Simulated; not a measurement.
Entries from a set of simulations; values are calculated unless marked as measured.

```
! title: Mg2Ge (Fm-3m): from the cell to its phonons
! method: DFT PBEsol, scalar-relativistic, plane waves, PAW; PAW set soft_1
! program: unnamed code
! settings of one run: cutoff 420 eV, 12×12×12 k-mesh, 4×4×4 q-mesh, Gaussian occupations, smearing width 0.01 eV, PAW set soft 1
! cost: 2 runs, 8.8 min in all on 4 threads of Arm Neoverse V2, shared host (the runs of this entry)
! notes: The database entry behind the starting cell differs from later determinations by our own check (0.1 to 0.3 % short, probably kX units). The program’s warnings: phonon interpolation lacks quadrupole term. The program warns that the interpolation holds no quadrupole term, so branches close to Γ can be off in this crystal. The PAW files were made for PBE and serve the other functionals too. These are harmonic frequencies at zero temperature: anharmonic shifts, linewidths and thermal expansion are left out.
! space group (within 0.01 Å): Fm-3m
! volume per atom: 21.5 Å³
! gap on the k-mesh: 0.0826 eV
! highest optical mode at the zone centre (no LO-TO term): 255 cm⁻¹
! lowest optical zone-centre mode: 216 cm⁻¹
! lowest mode on the q mesh (acoustic modes at Γ apart): 67.0 cm⁻¹
! highest frequency on the path or at a solved wavevector: 331 cm⁻¹
! zero-point energy per atom: 35.2 meV
! heat capacity at 300 K: 23.1 J/(mol atoms K)
! vibrational entropy at 300 K: 30.0 J/(mol atoms K)
! Debye temperature (second moment): 372 K
! imaginary modes on the 4×4×4 q mesh: none
CELL_PARAMETERS angstrom
0.00000 3.18195 3.18195
3.18195 0.00000 3.18195
3.18195 3.18195 0.00000
ATOMIC_POSITIONS crystal
Mg 0.25000 0.25000 0.25000
Mg 0.75000 0.75000 0.75000
Ge 0.00000 0.00000 0.00000
```

[Logs are printed without paths, hosts, clocks, repeated set-up lines and the standing remarks that a program may print on its own settings, such as how far it seeks lower states.]

[Hosts, paths, dates, database ids (printed as entryN), source tags and the programs' standing remarks are cut or masked in the printed files.]
